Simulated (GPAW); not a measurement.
Planning a run of GPAW 26.7.0 on In2O3 (R-3c). The input:

```python
import json
import numpy as np
from gpaw.mpi import world
from gpaw import GPAW

calc = GPAW('gs.gpw').fixed_density(kpts={'size': (6, 6, 6), 'gamma': True},
    nbands=159,
    convergence={'bands': 137},
    txt='nscf.txt')
calc.write('full.gpw', mode='all')
res = {}
kpts = calc.get_ibz_k_points()
res['kpts'] = kpts
res['eigenvalues'] = [calc.get_eigenvalues(kpt=k) for k in range(len(kpts))]
res['n_electrons'] = calc.get_number_of_electrons()

if world.rank == 0:
    with open('result.json', 'w') as f:
        json.dump(res, f, default=lambda x: x.tolist())
```

```sh
mpirun -n 4 gpaw python run.py
```

The stored states that it reads are on a 6×6×6 mesh. Symmetry: R-3c, No. 167, trigonal system. Conventional cell: a = 5.487 Å, b = 5.487 Å, c = 14.510 Å, α = 90.00°, β = 90.00°, γ = 120.00°. Nearest to In lie 6 O at 2.12 to 2.26 Å. O has 4 In at 2.12 to 2.26 Å nearest. Farther neighbours and most contacts between anions are not listed.

How long will it take on 4 MPI ranks of Intel Xeon Platinum 8375C at 2.90GHz (Ice Lake), shared host, and how much memory?

It took 3.4 min; on shared hardware allow 1.7 min to 6.7 min. Peak host memory was 1.7 GiB.

[Paths, hosts, dates, memory and timing lines, banners, echoed tables and standing remarks are left out of the program output.]

[Logs are printed without paths, hosts, clocks, repeated set-up lines and the standing remarks that a program may print on its own settings, such as how far it seeks lower states.]

[Runs of the session that timed out or met a known fault of the program may be left out.]

[Hosts, paths, dates, database ids (printed as entryN), source tags and the programs' standing remarks are cut or masked in the printed files.]
